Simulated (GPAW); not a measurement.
# Cost against accuracy in the optics of AlP

Aim: to see which settings the spectrum of AlP depends on, and what each costs. The cell comes from an older database entry, whose edges can differ from later determinations, mostly by under a per cent.

Calculated with GPAW 26.7.0; DFT, PBE, plane-wave PAW (GPAW data sets), scalar-relativistic, RPA, optical limit.

This is a report of a sequence of runs, with most program output left out.

The database entry behind the starting cell differs from later determinations by our own check (0.1 to 0.3 % short, probably kX units), so it need not match the best structure at ambient conditions.

### Step 1. The starting structure

Symmetry: F-43m, No. 216, cubic system. The conventional cell has a = 5.451 Å, b = 5.451 Å, c = 5.451 Å, α = 90.00°, β = 90.00°, γ = 90.00°. P has 4 Al at 2.36 Å nearest. Al has 4 P at 2.36 Å nearest. Farther neighbours are not listed.

As a file:

```cif
data_structure
_symmetry_space_group_name_H-M 'F-43m'
_symmetry_Int_Tables_number 216
_cell_length_a 5.4510
_cell_length_b 5.4510
_cell_length_c 5.4510
_cell_angle_alpha 90.000
_cell_angle_beta 90.000
_cell_angle_gamma 90.000
_cell_volume 161.97
loop_
_atom_site_label
_atom_site_type_symbol
_atom_site_symmetry_multiplicity
_atom_site_Wyckoff_symbol
_atom_site_fract_x
_atom_site_fract_y
_atom_site_fract_z
_atom_site_occupancy
P1 P 4 c 0.25000 0.25000 0.25000 1
Al1 Al 4 a 0.00000 0.00000 0.00000 1
```

### Step 2. Ground state

First the ground state: is it a metal or has it a gap?

This step: DFT, PBE, plane-wave PAW (GPAW data sets), scalar-relativistic, ground state (GPAW 26.7.0).

gs.py reads:

```python
from ase import Atoms
from ase.dft.bandgap import bandgap
from gpaw import GPAW, PW, FermiDirac

atoms = Atoms(['P', 'Al'],
              cell=[[0.000000000000, 2.725500000000, 2.725500000000],
                    [2.725500000000, 0.000000000000, 2.725500000000],
                    [2.725500000000, 2.725500000000, 0.000000000000]],
              scaled_positions=[[0.750000000000, 0.750000000000, 0.750000000000],
                                [0.000000000000, 0.000000000000, 0.000000000000]],
              pbc=[True, True, True])
atoms.calc = GPAW(mode=PW(500), xc='PBE', kpts={'size': (7, 7, 7), 'gamma': True},
                  occupations=FermiDirac(0.05), maxiter=150, txt='gs.txt')
print('energy (eV)', atoms.get_potential_energy())
print('Fermi level (eV)', atoms.calc.get_fermi_level())
print('valence electrons', atoms.calc.get_number_of_electrons())
print('gap (eV)', bandgap(atoms.calc, output=None)[0])
print('direct gap (eV)', bandgap(atoms.calc, direct=True, output=None)[0])
atoms.calc.write('gs.gpw')
```

Run with:

```bash
$ OMP_NUM_THREADS=1 python gs.py
```

It took 2.8 s on 1 thread of Arm Neoverse V2, shared host; peak memory 0.13 GiB.

Numbers from this step:

| Item | Value |
| --- | --- |
| energy | -10.32 eV |
| Fermi energy | 5.133 eV |
| gap on the k-mesh | 1.696 eV |
| direct gap on the mesh | 3.343 eV |
| electrons | 8 |

There is a gap, 1.70 eV on this mesh (points off the mesh can give less), so no carriers' term is needed.

### Step 3. Bands for the response

At the fixed density, many empty bands are solved on the mesh of the response, since the spectrum sums over them.

This step: DFT, PBE, plane-wave PAW (GPAW data sets), scalar-relativistic, bands at fixed density (GPAW 26.7.0).

nscf.py reads:

```python
from ase.dft.bandgap import bandgap
from gpaw import GPAW, FermiDirac

calc = GPAW('gs.gpw').fixed_density(kpts={'size': (11, 11, 11), 'gamma': True}, nbands=32, convergence={'bands': 26},
                                    occupations=FermiDirac(0.001), txt='nscf.txt')
print('gap (eV)', bandgap(calc, output=None)[0])
print('direct gap (eV)', bandgap(calc, direct=True, output=None)[0])
print('top band over the Fermi level (eV)', min(calc.get_eigenvalues(kpt=k)[25] for k in range(len(calc.get_ibz_k_points()))) - calc.get_fermi_level())
calc.write('full.gpw', mode='all')
```

Run with:

```bash
$ OMP_NUM_THREADS=1 python nscf.py
```

It took 19 s on 1 thread; peak memory 0.17 GiB.

This step gave:

* gap on the k-mesh: 1.620 eV

### Step 4. Dielectric function, RPA

Local fields let the induced charge screen the field inside the cell, which as a rule lowers ε, most along directions where the density is uneven.

This step: DFT, PBE, plane-wave PAW (GPAW data sets), scalar-relativistic, RPA, optical limit (GPAW 26.7.0).

df.py reads:

```python
from gpaw.response.df import DielectricFunction

df = DielectricFunction('full.gpw', frequencies={'type': 'nonlinear', 'domega0': 0.03, 'omega2': 8},
                        ecut=60,
                        eta=0.15,
                        nbands=26,
                        txt='df.txt')
for direction in ['x']:
    df.get_dielectric_function(xc='RPA', direction=direction, filename=f'df_{direction}.csv')
```

Run with:

```bash
$ OMP_NUM_THREADS=1 python df.py
```

It took 3.3 s on 1 thread; peak memory 0.25 GiB.

Numbers from this step:

* electronic dielectric constant ε∞, mean over x, y and z (by symmetry where fewer were run): 7.527
* main peak of Im epsilon, first axis: 4.522 eV
* centre of weight of the strongest loss peak in the window: 16.71 eV

Values under the direct gap are tails of Lorentzian lines. The Im ε, E ∥ x by photon energy; read off at these points:

photon energy (eV), Im ε, E ∥ x and a bar:
```
     0.00        0.0 
     0.50        0.0 
     1.00        0.1 
     1.50        0.1 
     2.00        0.2 
     2.50        0.4 #
     3.00        0.9 #
     3.50        3.6 #####
     4.00       11.1 #################
     4.50       20.2 ##############################
     5.00       15.8 ########################
     5.50       12.1 ##################
     5.66       14.2 #####################
     6.00        8.0 ############
     6.50        6.9 ##########
     7.00        4.6 #######
     7.50        4.6 #######
     8.00        4.1 ######
     8.50        2.6 ####
     9.00        2.3 ###
     9.50        2.1 ###
    10.00        1.7 ##
    10.50        1.6 ##
    11.00        1.1 ##
    11.50        0.9 #
    12.00        0.9 #
    12.50        0.7 #
    13.00        0.5 #
    13.50        0.4 #
    14.00        0.5 #
    14.50        0.4 #
    15.00        0.4 #
    15.50        0.3 
    16.00        0.3 
    16.50        0.3 
    17.00        0.4 #
    17.50        0.3 
    18.00        0.3 
    18.50        0.2 
    19.00        0.2 
    19.50        0.2 
    20.00        0.1 
    20.50        0.1 
    21.00        0.1 
    21.50        0.1
```

The most distinct maxima of the Im ε, E ∥ x lie at 4.52 and 5.66 eV, the highest at 4.52 eV. 

### Step 5. ALDA kernel

The adiabatic LDA kernel adds short-range exchange and correlation to the response; in crystals it binds no excitons.

This step: DFT, PBE, plane-wave PAW (GPAW data sets), scalar-relativistic, linear-response TDDFT with the ALDA kernel, optical limit (GPAW 26.7.0).

df.py, as its differences from that of step 4:

```diff
@@ -8,2 +8,2 @@
 for direction in ['x']:
-    df.get_dielectric_function(xc='RPA', direction=direction, filename=f'df_{direction}.csv')
+    df.get_dielectric_function(xc='ALDA', direction=direction, filename=f'df_{direction}.csv')
```

Run with:

```bash
$ OMP_NUM_THREADS=1 python df.py
```

Elapsed: 4.1 s, on 1 thread; peak memory 0.41 GiB.

Numbers from this step:

| Property | Result |
| --- | --- |
| electronic dielectric constant ε∞, mean over x, y and z (by symmetry where fewer were run) | 8.026 |
| main peak of Im epsilon, first axis | 4.500 eV |
| centre of weight of the strongest loss peak in the window | 16.84 eV |

The runs together. Im ε against photon energy; read off at these points:

| photon energy (eV) | base run | ALDA kernel |
| --- | --- | --- |
| 0.00 | 0 | 0 |
| 0.50 | 0.0404 | 0.0452 |
| 1.00 | 0.0870 | 0.0976 |
| 1.50 | 0.149 | 0.168 |
| 2.00 | 0.245 | 0.277 |
| 2.50 | 0.422 | 0.482 |
| 3.00 | 0.883 | 1.03 |
| 3.50 | 3.57 | 4.26 |
| 4.00 | 11.1 | 13.6 |
| 4.50 | 20.2 | 22.8 |
| 5.00 | 15.8 | 16.5 |
| 5.50 | 12.1 | 12.8 |
| 5.66 | 14.2 | 14.3 |
| 6.00 | 8.04 | 7.78 |
| 6.50 | 6.91 | 6.84 |
| 7.00 | 4.57 | 4.65 |
| 7.50 | 4.61 | 4.52 |
| 8.00 | 4.13 | 3.90 |
| 8.50 | 2.58 | 2.49 |
| 9.00 | 2.27 | 2.26 |
| 9.50 | 2.11 | 1.92 |
| 10.00 | 1.66 | 1.64 |
| 10.50 | 1.60 | 1.43 |
| 11.00 | 1.09 | 1.01 |
| 11.50 | 0.872 | 0.783 |
| 12.00 | 0.905 | 0.808 |
| 12.50 | 0.693 | 0.630 |
| 13.00 | 0.508 | 0.461 |
| 13.50 | 0.444 | 0.410 |
| 14.00 | 0.487 | 0.454 |
| 14.50 | 0.407 | 0.372 |
| 15.00 | 0.362 | 0.342 |
| 15.50 | 0.288 | 0.270 |
| 16.00 | 0.311 | 0.306 |
| 16.50 | 0.310 | 0.285 |
| 17.00 | 0.351 | 0.304 |
| 17.50 | 0.290 | 0.240 |
| 18.00 | 0.250 | 0.202 |
| 18.50 | 0.188 | 0.159 |
| 19.00 | 0.199 | 0.168 |
| 19.50 | 0.195 | 0.156 |
| 20.00 | 0.143 | 0.116 |
| 20.50 | 0.133 | 0.112 |
| 21.00 | 0.119 | 0.102 |
| 21.50 | 0.123 | 0.104 |

ε∞ goes from 7.53 to 8.03, the main peak goes from 4.52 to 4.50 eV and the centre of weight of the strongest loss peak goes from 16.7 to 16.8 eV, at about the same cost with the bands' step included (this step alone took 4.1 s, against 3.3 s).

### Step 6. Outcome

```yaml
electronic_dielectric_constant_eps_infinity_mean_over_x_y_and_z_by_symmetry_where_fewer_were_run_rpa: 7.53
main_peak_of_im_epsilon_first_axis: 4.52 eV
centre_of_weight_of_the_strongest_loss_peak_in_the_window_first_axis: 16.7 eV
```

ε∞ moves in “ALDA kernel” (+7 %). On the mesh the gap is 1.62 eV and the least direct gap 3.34 eV, so on this mesh the band edges lie at different points. In the base spectrum excitons and phonon-assisted transitions are missing; PBE gaps are as a rule too small, which pulls the onset down and ε∞ up. The sum runs over mesh points, so small or evenly spaced maxima can still be ripples of the mesh.

[Machine, clock and banner lines and Python warnings are left out of the logs.]

[Logs are printed without paths, hosts, clocks, repeated set-up lines and the standing remarks that a program may print on its own settings, such as how far it seeks lower states.]

[Hosts, paths, dates, database ids (printed as entryN), source tags and the programs' standing remarks are cut or masked in the printed files.]
